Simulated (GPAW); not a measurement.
Records of electronic-structure calculations.

NaI (Fm-3m): one start, several treatments of the self-energy. Symmetry: Fm-3m, No. 225, cubic system. Conventional cell: a = 6.473 Å, b = 6.473 Å, c = 6.473 Å, α = 90.00°, β = 90.00°, γ = 90.00°. Nearest to Na lie 6 I at 3.24 Å. Nearest to I lie 6 Na at 3.24 Å. Farther neighbours and most contacts between anions are not listed. The calculation used DFT, LDA, plane waves, PAW (and 3 further levels or steps) in GPAW 26.7.0, with cutoff 450 eV, GPAW PAW setups 1.2.1 data release, 4×4×4 k-mesh, nbands 445 in one of its runs. The G0W0, Godby-Needs plasmon pole is 5.461 eV, the one-shot HSE06 is 4.506 eV and the G0W0, extrapolated in the cutoff is 5.581 eV. The one-shot PBE0 is 5.272 eV. The G0W0, full frequency, Hilbert transform is 5.488 eV and the known limits are not at the basis limit; no spin-orbit coupling. It took 6 runs, 8.2 min in all on 4 MPI ranks of Arm Neoverse V2, shared host (the runs of this entry). One-shot HSE06: −0.955 eV against G0W0, Godby-Needs plasmon pole. G0W0, extrapolated in the cutoff: +0.120 eV against G0W0, Godby-Needs plasmon pole, at other bands or cutoff, so not like for like. The cell and positions come from the Crystallography Open Database and are kept as given unless a step says otherwise. Limits: no spin-orbit coupling. Bands and cutoff are finite, so the gap is not at the basis limit. The miss can reach some tenths of an eV and take either sign; the mesh is an error of its own.

[Runs of the session that timed out or met a known fault of the program may be left out.]

[Hosts, paths, dates, database ids (printed as entryN), source tags and the programs' standing remarks are cut or masked in the printed files.]
